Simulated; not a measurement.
## ZnO (zincite): band edges, effective masses and transport

Wanted: the gap, valleys, effective masses and constant-relaxation-time transport of ZnO (zincite).

Method: DFT PBE, scalar-relativistic, plane waves, PAW.

**What experiment says.**

For ZnO, wurtzite (bulk crystal), “Band structure of ZnO from resonant x-ray emission spectroscopy” (2008, arxiv:0805.4641) quotes earlier work: band gap (fundamental direct gap at Gamma, experimental literature value) 3.4 eV [Rounded literature value quoted in passing for comparison with theory; sample, method and …].

Report form: the programs' logs are mostly left out.

### 1. Starting point

It takes space group P6_3mc (No. 186, hexagonal). Conventional cell: a = 3.249 Å, b = 3.249 Å, c = 5.206 Å, α = 90.00°, β = 90.00°, γ = 120.00°. Nearest to Zn lie 4 O at 1.97 to 1.98 Å. Nearest to O lie 4 Zn at 1.97 to 1.98 Å. Farther neighbours and most contacts between anions are not listed.

### 2. A first look on a coarse mesh

A cheap first run: it tells metal from semiconductor and sets the mesh and the occupations of what follows.

input.yaml

```yaml
crystal:
  lattice:
    - [3.249308, 0.0, 0.0]
    - [-1.624654, 2.813983, 0.0]
    - [0.0, 0.0, 5.205709]
  atoms:
    - { symbol: Zn, position: [0.333333, 0.666667, 0.5] }
    - { symbol: Zn, position: [0.666667, 0.333333, 0.0] }
    - { symbol: O, position: [0.666667, 0.333333, 0.37901] }
    - { symbol: O, position: [0.333333, 0.666667, 0.87901] }
kpoints:
  mp_grid: { grid: [6, 6, 4] }
hamiltonian:
  xc: pbe
scf:
  occupations: { method: gaussian, width: 0.05 }
output:
  forces: true
  stress: true
  eigenvalues: true
```

On the command line:

```
$ dft run input.yaml --threads 4 --pin off --max-ram 16384MiB --backend cpu --events-out ev --progress --plain --runs-dir out
```

It took 0.38 s on 4 threads of Intel Xeon 6975P-C (Granite Rapids), shared host; peak memory 0.4 GiB; 1.1 s of CPU time.

A gap read on the k-mesh alone can miss the band edges.

Numbers from this step:

* free energy: -7773.6644 eV
* pressure: 4.912 GPa
* energy per atom: -1943.4161 eV
* volume per atom: 11.90 Å³/atom
* VBM k: 0, 0, 0
* CBM k: 0, 0, 0
* gap on the ground-state mesh: 0.8034 eV
* direct gap on the ground-state mesh: 0.8034 eV

Force by atom:

```
atom  x (eV/Å)  y (eV/Å)  z (eV/Å)    size
 Zn1    0.0000    0.0000   -0.0697  0.0697
 Zn2    0.0000    0.0000   -0.0697  0.0697
  O3    0.0000    0.0000    0.0697  0.0697
  O4    0.0000    0.0000    0.0697  0.0697
```

The cell starts compressed (4.9 GPa), and the mesh shows a gap of 0.80 eV.

### 3. The cell as tabulated

The cell keeps its given size, so that the results do not carry the functional's error in volume. The ions relax in it.

input.yaml, the sections that differ from step 2:

```yaml
kpoints:
  mp_grid: { grid: [9, 9, 6] }
scf:
  occupations: { method: gaussian, width: 0.02 }
output:
  forces: true
  stress: true
  eigenvalues: true
  populations: true
  write_density: true
  write_potential: true
  elf: true
  volumetric_format: npy
relax:
  adjacent_minimum: "off"
  f_tol: 0.001
  max_steps: 60
# crystal, hamiltonian: as in step 2
```

Run time: 3.1 s. Hardware: 4 threads; peak memory 0.48 GiB.

The steps of the relaxation:

```csv
step,energy less that of the first step (eV),largest force component (eV/Å)
1,0.0000,0.0698
2,-0.0002,0.0563
3,-0.0007,0.0023
4,-0.0007,0.0024
5,-0.0007,0.0001
```

Forces are held to the 12 operations that the run works with; a distortion that breaks them can't arise in this run.

Final coordinates:

```xyz
4
Lattice="3.2493 0.0000 0.0000 -1.6247 2.8140 0.0000 0.0000 0.0000 5.2057" Properties=species:S:1:pos:R:3 pbc="T T T"
Zn    0.0000    1.8760    2.5976
Zn    1.6247    0.9380   -0.0053
O     1.6247    0.9380    1.9783
O     0.0000    1.8760    4.5812
```

Numbers from this step:

* free energy: -7773.6672 eV
* pressure: 4.901 GPa
* energy per atom: -1943.4168 eV
* gap on the ground-state mesh: 0.8035 eV
* direct gap on the ground-state mesh: 0.8035 eV

ELF in the ac plane at fractional y = 0.333, with atoms of Zn and O within 0.2 Å of it. It is the smooth field of the valence electrons, not physical close to the nuclei.

Ten even steps from '0' (0.00) to '9' (0.83):
```
23555311100000011
24666421100000111
35676521111001111
35666531112222111
35665431112221112
24454321111111111
12333211000000001
11111110000000000
01111100000000000
11111110011111100
11111111123443211
11222112356776531
11221113689998752
11111124899999973
21111136999889985
21111147997458996
31111248996347997
31111248998678997
31001247999999986
21000135799999874
10000013456776542
10000011122222211
10000011111111111
10000111110001111
11111111100000111
11222111100000011
12343211100000011
```
Columns run along a (3.2 Å), rows up along c (5.2 Å). Atoms in or near the plane, at fractional coordinates: Zn at (0.67, 0.00), O at (0.67, 0.38).

Electrostatic potential energy in the ac plane at fractional y = 0.333, with atoms of Zn and O within 0.2 Å of it. With pseudopotentials it is smooth inside the atoms' cores, unlike the true potential.

Ten even steps from '_' (-36 eV) to '@' (11 eV):
```
@@@@@@@@@@@@%%**--..________::==##
@@@@@@@@@@@@%%##==::......::--++##
@@@@@@@@@@@@@@%%**==--::::--==##%%
@@@@@@@@@@@@@@@@%%**++====++##%%@@
@@@@@@@@@@@@@@@@@@%%%%####%%@@@@@@
@@@@@@@@@@@@@@@@@@@@@@@@@@@@@@@@@@
@@@@@@@@@@@@@@@@@@@@@@@@@@@@@@@@@@
@@@@@@@@@@@@@@@@@@@@@@@@@@@@@@@@@@
@@@@@@@@@@@@@@@@@@@@@@@@@@@@@@@@@@
@@@@@@@@@@@@@@@@@@@@@@@@@@@@@@@@@@
@@@@%%%%%%@@@@@@@@@@@@@@@@@@@@@@@@
@@%%%%##%%%%@@@@@@@@@@@@@@@@@@@@@@
%%%%######%%@@@@@@@@%%%%%%@@@@@@@@
@@%%######%%@@@@@@##==----++%%@@@@
@@%%%%##%%%%@@@@##--..____..==%%@@
@@@@%%%%%%@@@@@@++::________--##@@
@@@@@@@@@@@@@@@@++..________::##@@
@@@@@@@@@@@@@@@@**::______..--%%@@
@@@@@@@@@@@@@@@@%%++::....--**@@@@
@@@@@@@@@@@@@@@@@@%%**++++##@@@@@@
@@@@@@@@@@@@@@@@@@@@@@@@@@@@@@@@@@
@@@@@@@@@@@@@@@@@@%%%%####%%@@@@@@
@@@@@@@@@@@@@@@@%%**++++++**##%%@@
@@@@@@@@@@@@@@%%**==--::::--==##%%
@@@@@@@@@@@@%%##==::......::--++##
@@@@@@@@@@@@%%**--..________::==##
%%@@@@@@@@@@%%++--..________::--**
```
Columns run along a (3.2 Å; values clipped at the 3rd and 97th percentile), rows up along c (5.2 Å). Atoms in or near the plane, at fractional coordinates: Zn at (0.67, 0.00), O at (0.67, 0.38).

Valence density in the ac plane at fractional y = 0.333, with atoms of Zn and O within 0.2 Å of it. It is the smooth field of the valence electrons, not physical close to the nuclei.

Ten steps, logarithmic in the rise over the least value, from '0' (0 e/Å³) to '9' (40 e/Å³):
```
11111111357987421
11111111235665321
11111111123433211
01111100111221100
00111000001110000
00000000000000000
00000000000000000
00000000000000000
00000000000000000
00000000000000000
00000000000000000
00111000011111000
01111101112222110
11111111223443211
11111111245554321
10000012345665421
10000012345665421
00000011345655421
00000001234544321
00000000123332210
00000000112221100
00000000011111100
00000000111221100
00000000123333210
00000001235665311
00000001357987421
00000011368997521
```
Columns run along a (3.2 Å), rows up along c (5.2 Å). Atoms in or near the plane, at fractional coordinates: Zn at (0.67, 0.00), O at (0.67, 0.38).

### 4. Bands over the whole zone

A mesh of 18×18×8 points at fixed density shows where the extrema lie and feeds the interpolation.

input.yaml

```yaml
crystal:
  lattice:
    - [3.2493078425, 0.0, 0.0]
    - [-1.6246539213, 2.8139831364, 0.0]
    - [0.0, 0.0, 5.205709]
  atoms:
    - { symbol: Zn, position: [0.3333333333, 0.6666666667, 0.4989844649] }
    - { symbol: Zn, position: [0.6666666667, 0.3333333333, -0.0010155351] }
    - { symbol: O, position: [0.6666666667, 0.3333333333, 0.3800255351] }
    - { symbol: O, position: [0.3333333333, 0.6666666667, 0.8800255351] }
kpoints:
  mp_grid: { grid: [9, 9, 6] }
  band_path:
    path:
      - [[0.0, 0.0, 0.0], [0.5, 0.0, 0.0], [0.33333333, 0.33333333, 0.0], [0.0, 0.0, 0.0], [0.0, 0.0, 0.5], [0.5, 0.0, 0.5], [0.33333333, 0.33333333, 0.5], [0.0, 0.0, 0.5]]
      - [[0.5, 0.0, 0.5], [0.5, 0.0, 0.0]]
      - [[0.33333333, 0.33333333, 0.5], [0.33333333, 0.33333333, 0.0]]
    npoints: 8
hamiltonian:
  xc: pbe
scf:
  occupations: { method: gaussian, width: 0.01 }
  n_extra_bands: 10
output:
  eigenvalues: true
  boltztrap: { nscf_kmesh: [18, 18, 8] }
checkpoint:
  read: start.run
  write: ck
  compress: false
  write_wavefunctions: false
  write_every: 100000
```

Run time: 2.8 s. Hardware: 4 threads; peak memory 0.45 GiB.

This step gave:

| Quantity | Value |
| --- | --- |
| free energy | -7773.6673 eV |
| gap on the ground-state mesh | 0.8036 eV |
| direct gap on the ground-state mesh | 0.8036 eV |

Electronic bands along the path, in eV, zero at the Fermi level of the run; v1 is the highest filled band, c1 the lowest empty one:

| point | v4 | v3 | v2 | v1 | c1 | c2 |
| --- | --- | --- | --- | --- | --- | --- |
| Γ | -1.20 | -0.49 | -0.40 | -0.40 | 0.40 | 4.82 |
| halfway | -2.12 | -1.90 | -0.91 | -0.80 | 2.87 | 6.63 |
| M | -3.22 | -2.67 | -1.67 | -1.25 | 5.39 | 6.47 |
| halfway | -3.57 | -2.78 | -1.93 | -1.61 | 6.06 | 7.07 |
| K | -3.93 | -2.31 | -2.31 | -2.14 | 7.29 | 7.29 |
| halfway | -2.69 | -2.12 | -1.06 | -1.02 | 3.44 | 7.03 |
| Γ | -1.20 | -0.49 | -0.40 | -0.40 | 0.40 | 4.82 |
| halfway | -1.08 | -1.08 | -0.52 | -0.52 | 1.54 | 4.31 |
| A | -0.79 | -0.79 | -0.79 | -0.79 | 3.07 | 3.07 |
| halfway | -1.70 | -1.70 | -1.34 | -1.34 | 4.39 | 4.39 |
| L | -1.92 | -1.92 | -1.75 | -1.75 | 5.34 | 5.34 |
| halfway | -2.54 | -2.54 | -1.65 | -1.65 | 6.11 | 6.11 |
| H | -3.10 | -3.10 | -1.62 | -1.62 | 7.62 | 7.62 |
| halfway | -1.79 | -1.79 | -1.60 | -1.60 | 4.78 | 4.78 |
| A | -0.79 | -0.79 | -0.79 | -0.79 | 3.07 | 3.07 |
| jump to L | -1.92 | -1.92 | -1.75 | -1.75 | 5.34 | 5.34 |
| halfway | -2.63 | -2.44 | -1.52 | -1.44 | 5.11 | 6.12 |
| M | -3.22 | -2.67 | -1.67 | -1.25 | 5.39 | 6.47 |
| jump to H | -3.10 | -3.10 | -1.62 | -1.62 | 7.62 | 7.62 |
| halfway | -3.81 | -2.43 | -1.96 | -1.96 | 7.39 | 7.39 |
| K | -3.93 | -2.31 | -2.31 | -2.14 | 7.29 | 7.29 |

On this path the gap is direct, 0.80 eV, with the valence top at Γ and the conduction bottom at Γ.

### 5. Effective masses

The curvature is taken from levels at small steps around each extremum, in 13 directions and at two step lengths.

input.yaml, the sections that differ from step 4:

```yaml
kpoints:
  mp_grid: { grid: [9, 9, 6] }
output:
  eigenvalues: true
  eigenstates:
    kpoints:
      - [0.0, 0.0, 0.0]
      - [0.004137147, -0.002068574, 0.0]
      - [0.0, 0.003582875, 0.0]
      - [0.0, 0.0, 0.006628115]
      - [0.002925405, 0.001070772, 0.0]
      - [0.002925405, -0.003996177, 0.0]
      - [0.002925405, -0.001462702, 0.004686785]
      - [0.002925405, -0.001462702, -0.004686785]
      [... 98 more points cut here ...]
# crystal, hamiltonian, scf, checkpoint: as in step 4
```

Elapsed: 1.8 s, on 4 threads; peak memory 0.44 GiB.

Numbers from this step:

| Quantity | Value |
| --- | --- |
| gap | 0.8036 eV |
| least direct gap at the extrema | 0.8036 eV |

Principal masses from central differences at 0.008 and 0.03 1/Å; none where several bands meet, where no mass tensor could be fitted or where the gap at the point is too small for a parabola. Band extrema:

| band | point | k1 | k2 | k3 | valleys in the zone | degeneracy | E - E_VBM (eV) | direct gap there (eV) | m1 (m_e) | m2 (m_e) | m3 (m_e) | DOS mass of one valley (m_e) | conductivity mass (m_e) | non-parabolicity (1/eV) |
| --- | --- | --- | --- | --- | --- | --- | --- | --- | --- | --- | --- | --- | --- | --- |
| conduction | Γ | 0 | 0 | 0 | 1 | 1 | 0.8036 | 0.8036 | 0.145 | 0.145 | 0.148 | 0.146 | 0.146 | - |
| valence | Γ | 0 | 0 | 0 | 1 | 2 | 0 | 0.8036 | - | - | - | - | - | - |

Cartesian directions of the cell. Directional masses, by row:

| band | point | branch from the edge | offset from the edge (eV) | m along 100 (m_e) | m along 010 (m_e) | m along 001 (m_e) | m along 110 (m_e) | m along 101 (m_e) | m along 011 (m_e) | m along 111 (m_e) |
| --- | --- | --- | --- | --- | --- | --- | --- | --- | --- | --- |
| conduction | Γ | 1 | 0 | 0.145 | 0.145 | 0.148 | 0.145 | 0.146 | 0.146 | 0.146 |
| valence | Γ | 1 | 0 | 2.21 | 2.19 | 2.92 | 2.18 | 2.49 | 2.49 | 2.25 |
| valence | Γ | 2 | 0 | 0.161 | 0.161 | 2.92 | 0.161 | 0.307 | 0.307 | 0.236 |
| valence | Γ | 3 | 0.0877 | 2.24 | 2.24 | 0.163 | 2.24 | 0.304 | 0.304 | 0.429 |

Band alignment, in eV, zero at the valence-band maximum:

```
              energy (eV)
conduction Γ         0.80
   valence Γ         0.00
   valence Γ         0.00
   valence Γ        -0.09
```

The refined gap is 0.804 eV, within a few meV of the value on the ground-state mesh.

(Part 1 of 2 ends here.)

[Launcher and loader lines and one remark on files are left out of these logs.]

[Logs are printed without paths, hosts, clocks, repeated set-up lines and the standing remarks that a program may print on its own settings, such as how far it seeks lower states.]

[Hosts, paths, dates, database ids (printed as entryN), source tags and the programs' standing remarks are cut or masked in the printed files.]
